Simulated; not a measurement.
# Bands by layer and vacuum level of monolayer Ta3SBr7, part 3 of 3

How far below the vacuum do the levels of monolayer Ta3SBr7 lie, and where along the normal do they sit?

DFT, PBEsol, plane-wave PAW, default files, scalar-relativistic (the session's first sound run).

So far, gap on the k-mesh (eV): step 3 (relaxing the atoms) 0.946.

### 4. Layer-resolved bands, DOS and potential (continued)

Table of broadened DOS, unweighted empty DOS by E, zero at the valence-band maximum; read off at these points:

```
E (eV)  broadened DOS, unweighted empty DOS (states/eV/cell)
 -0.93                                                     0
 -0.73                                                     0
 -0.43                                                     0
 -0.23                                                     0
 -0.03                                                5.6e-4
  0.07                                               0.00308
  0.27                                                0.0531
  0.57                                                 0.954
  0.77                                                  2.61
  0.97                                                  3.40
  1.07                                                  2.95
  1.27                                                  1.34
  1.57                                                  1.37
  1.77                                                  3.88
  2.07                                                  6.38
  2.27                                                  5.13
  2.57                                                  5.37
  2.77                                                  6.31
  3.07                                                  6.75
  3.27                                                  8.87
  3.57                                                  12.6
  3.67                                                  12.7
  3.77                                                  12.2
  4.07                                                  9.31
  4.27                                                  7.68
```

The spectra weight each projected shell by its atomic cross section (Dirac–Hartree–Slater) and angular factor, for unpolarised light with the analyser at 45° from the beam. Broadening, on top of any smearing of the DOS itself: a Gaussian of 0.45 eV and a Lorentzian of 0.05 eV plus 0.03 times the binding energy (full widths), Fermi edge at 300 K. Each atom is damped by exp[−depth/(λ cos θ)], θ = 0° from the normal, λ from the universal curve. The files freeze Ta 4f, so the spectra stop above those lines. Curves are cut 10 eV under the photon energy, above any shell that the free atom's threshold puts out of reach, or at the lower edge of the window: 11.2 eV at 21.2 eV, 18.4 eV at 150 eV, 18.4 eV at 1486.7 eV, 18.4 eV at 2150 eV and 18.4 eV at 8047.8 eV. A star in tables and legends marks shells that hold the states left over by the projection (0.8 % of the filled ones), a stand-in for orbitals that the files don't project on. Dipole terms alone, which is rough above 3 keV; no background, satellites or final-state effects.

Share of each shell in the spectrum's area (%), by photon energy:

```
shell  21.2 eV  150 eV  1486.7 eV  2150 eV  8047.8 eV
Br 4s      0.0    27.8       23.5     25.9       42.7
Br 4p     62.1    51.6       48.8     46.4       34.9
Ta 6s      0.0     0.5        0.6      0.7        1.8
Ta 5d     35.8     5.3       23.1     23.5       17.9
 S 3s      0.0     3.8        2.2      2.2        2.1
 S 3p      2.0    10.8        1.6      1.2        0.4
```

Regions along c: top from 10.4 to 14.9 Å, middle from 8.6 to 9.8 Å, bottom from 3.5 to 8.0 Å. The top region's edge passes close to a layer, so the weights are only a guide.

States with weight above 0.08 nearest the zero at Γ of the zone, within the window kept, -6.5 to 5.2 eV (levels that the program groups as degenerate share a row):

```
E (eV)  weight, total  weight, top  weight, middle  weight, bottom
 -2.99           1.00         0.20            0.19            0.38
 -2.79           1.00         0.27            0.16            0.31
 -2.52           2.00         0.61            0.27            0.68
 -2.19           2.00         0.61            0.28            0.60
 -1.44           2.00         0.27            0.18            0.98
 -0.69           1.00         0.14            0.46            0.14
 -0.17           2.00         0.18            0.90            0.36
  0.99           1.00         0.18            0.43            0.11
  1.98           2.00         0.19            1.13            0.17
  2.83           1.00         0.24            0.30            0.19
```

The largest force component on a free atom is 0.045 eV/Å, a little over the usual target of 0.03 eV/Å.

### 5. With spin–orbit coupling

This step: DFT, PBEsol, plane-wave PAW, default files, with spin-orbit coupling.

Spin–orbit coupling splits and shifts levels of heavy atoms, so the bands are solved again with spinors.

input.yaml

```yaml
crystal:
  lattice:
    - [6.9679208163, -0.0006821, 0.0]
    - [3.4845495787, 6.0340562809, 0.0]
    - [0.0, 0.0, 18.4518914765]
  atoms:
    - { symbol: Br, position: [0.9705366404, 0.9705366404, 0.5931384074] }
    - { symbol: Br, position: [0.9705280704, 0.4605115201, 0.5931392951] }
    - { symbol: Br, position: [0.4605115201, 0.9705280704, 0.5931392951] }
    - { symbol: Br, position: [0.4671926158, 0.4671926158, 0.5755859138] }
    - { symbol: Ta, position: [0.664725601, 0.0721203722, 0.5005557964] }
    - { symbol: Ta, position: [0.0721203722, 0.664725601, 0.5005557964] }
    - { symbol: Ta, position: [0.6647278575, 0.6647278575, 0.5005560327] }
    - { symbol: Br, position: [0.2972494732, 0.2972494732, 0.4243298853] }
    - { symbol: Br, position: [0.8070879123, 0.2972493216, 0.4243314942] }
    - { symbol: Br, position: [0.2972493216, 0.8070879123, 0.4243314942] }
    - { symbol: S, position: [0.8005319415, 0.8005319415, 0.4063500384] }
kpoints:
  mp_grid: { grid: [6, 6, 1] }
  band_path:
    path:
      - [0.6666666666667, 0.3333333333333, 0.0]
      - [0.0, 0.0, 0.0]
      - [0.5, 0.0, 0.0]
      - [0.6666666666667, 0.3333333333333, 0.0]
    npoints: 20
scf:
  occupations: { method: fermi_dirac, width: 0.02 }
  n_extra_bands: 34
hamiltonian:
  xc: pbesol
  pseudopotentials: { kind: paw_fr }
output:
  forces: true
  write_potential: true
  volumetric_format: []
  fatbands: true
efield:
  axis: 3
  dipole_correction: true
magnetization:
  noncollinear: true
  spin_orbit: true
```

Command:

```console
$ dft run input.yaml --threads 4 --pin off --max-ram 8192MiB --backend cpu --events-out ev --progress --plain --runs-dir out
```

Wall time 21 min (4 threads of Arm Neoverse V2, shared host); peak memory 6.1 GiB; 85 min of CPU time.

This step gave:

```
free energy                                                         : -49538.9270 eV
Fermi energy                                                        : -0.1993 eV
gap on the k-mesh                                                   : 0.8809 eV
gap on the path                                                     : 0.8732 eV
least direct gap on the path                                        : 0.8743 eV
valence top on path                                                 : 0.0036 eV
ionisation potential, upper face                                    : 4.614 eV
upper vacuum level less the lowest empty level (Kohn–Sham affinity) : 3.733 eV
ionisation potential, lower face                                    : 5.530 eV
```

Electronic bands along the path, in eV, zero at the valence-band maximum; v1 is the highest filled band, c1 the lowest empty one:

```
  point     v4     v3     v2     v1    c1    c2    c3    c4
      K  -0.16  -0.16  -0.03  -0.01  0.97  0.97  1.72  1.93
halfway  -0.17  -0.11  -0.07  -0.04  0.94  1.00  1.83  1.99
      Γ  -0.17  -0.17  -0.16  -0.16  0.99  0.99  1.90  1.90
halfway  -0.16  -0.11  -0.09  -0.06  0.94  1.01  1.90  1.91
      M  -0.14  -0.14   0.00   0.00  0.88  0.88  1.96  1.96
halfway  -0.15  -0.15  -0.01   0.00  0.93  0.93  1.79  2.00
      K  -0.16  -0.16  -0.03  -0.01  0.97  0.97  1.72  1.93
```

Side by side:

```
                                                                quantity  this run  base run  difference
                                   ionisation potential, upper face (eV)    4.6143    4.6216    -0.00730
upper vacuum level less the lowest empty level (Kohn–Sham affinity) (eV)    3.7333    3.7486     -0.0153
                                                  gap on the k-mesh (eV)   0.88095   0.87300     0.00795
```

On this path the gap is nearly direct (within 0.01 eV), 0.87 eV, with the valence top between M and K and the conduction bottom between Γ and M.

### 6. Other settings

This step: DFT, PBEsol, plane-wave PAW, default files, scalar-relativistic; changed: scf.mixing.algorithm = "msr1", scf.mixing.beta = 0.3, scf.mixing.ndim = 2, scf.occupations.width = 0.01.

Some settings are changed to see whether the read-outs move.

input.yaml, the sections that differ from step 5:

```yaml
kpoints:
  mp_grid: { grid: [6, 6, 1] }
scf:
  occupations: { method: fermi_dirac, width: 0.01 }
  n_extra_bands: 17
  mixing: { algorithm: msr1, beta: 0.3, ndim: 2 }
hamiltonian:
  xc: pbesol
  pseudopotentials: { kind: paw }
output:
  forces: true
  write_potential: true
  volumetric_format: []
  dos:
    projected: true
    de: 0.05
    e_range: [-30, 12]
    method: { smearing: { sigma: 0.12, scheme: gaussian } }
# crystal, efield: as in step 5
# magnetization: removed
```

Elapsed: 14 s, on 4 threads; peak memory 1.4 GiB.

Numbers from this step:

| Item | Value |
| --- | --- |
| free energy | -49470.1414 eV |
| Fermi energy | -0.2149 eV |
| gap on the k-mesh | 0.8730 eV |
| ionisation potential, upper face | 4.622 eV |
| upper vacuum level less the lowest empty level (Kohn–Sham affinity) | 3.748 eV |
| ionisation potential, lower face | 5.538 eV |

The two runs compared:

```
                                                                quantity  this run  base run  difference
                                   ionisation potential, upper face (eV)    4.6215    4.6216     -1.0e-4
upper vacuum level less the lowest empty level (Kohn–Sham affinity) (eV)    3.7485    3.7486     -1.0e-4
                                                  gap on the k-mesh (eV)   0.87300   0.87300     -2.6e-6
```

The ionisation potential, upper vacuum level less the lowest empty level (Kohn–Sham affinity) and gap on the k-mesh move by 0.00 eV at most against the base run, and the converged energy is the same to the last digits.

### 7. Outcome

```
ionisation potential          : 4.62 eV (upper face; lower face 5.54 eV)
electron affinity (Kohn–Sham) : 3.75 eV (slab's lowest empty level against the upper vacuum)
```

The valence top of monolayer Ta3SBr7 lies 4.62 eV (upper face; lower face 5.54 eV) below the vacuum and the lowest empty level 3.75 eV below the vacuum of the upper face without spin–orbit coupling (4.61 and 3.73 eV with it). At 21.2 eV the valence spectrum has its highest listed peaks within 10.8 eV at 0.1 eV (Ta 5d), 2.5 eV (Br 4p), 3.2 eV (Br 4p), 3.9 eV (Br 4p) and 5.0 eV (Br 4p). At 1486.7 eV the valence spectrum has its highest listed peaks within 13 eV at 0.1 eV (Ta 5d), 2.5 eV (Br 4p), 3.2 eV (Br 4p), 3.9 eV (Br 4p) and 5.0 eV (Br 4p). The shell named is the one with most of the intensity, cross sections included, not always the one with most states there. In the main run, from 1486.7 eV towards hard X-rays the Br 4s share grows by 19 points, as its cross section falls more slowly with photon energy than those of the shells it gains on. With spin-orbit coupling on, the ionisation potential stays within 0.02 eV. The structure comes from a computed Materials Project entry, not from a measurement. The affinity uses the Kohn–Sham gap, which is too small, so the true affinity is lower and the true ionisation potential usually higher.

[Logs are printed without paths, hosts, clocks, repeated set-up lines and the standing remarks that a program may print on its own settings, such as how far it seeks lower states.]

[Hosts, paths, dates, database ids (printed as entryN), source tags and the programs' standing remarks are cut or masked in the printed files.]

[Maps of the electrostatic potential energy from the program leave out the sawtooth potential of an applied field or a dipole correction, so their vacuum need not be flat; work functions include it.]
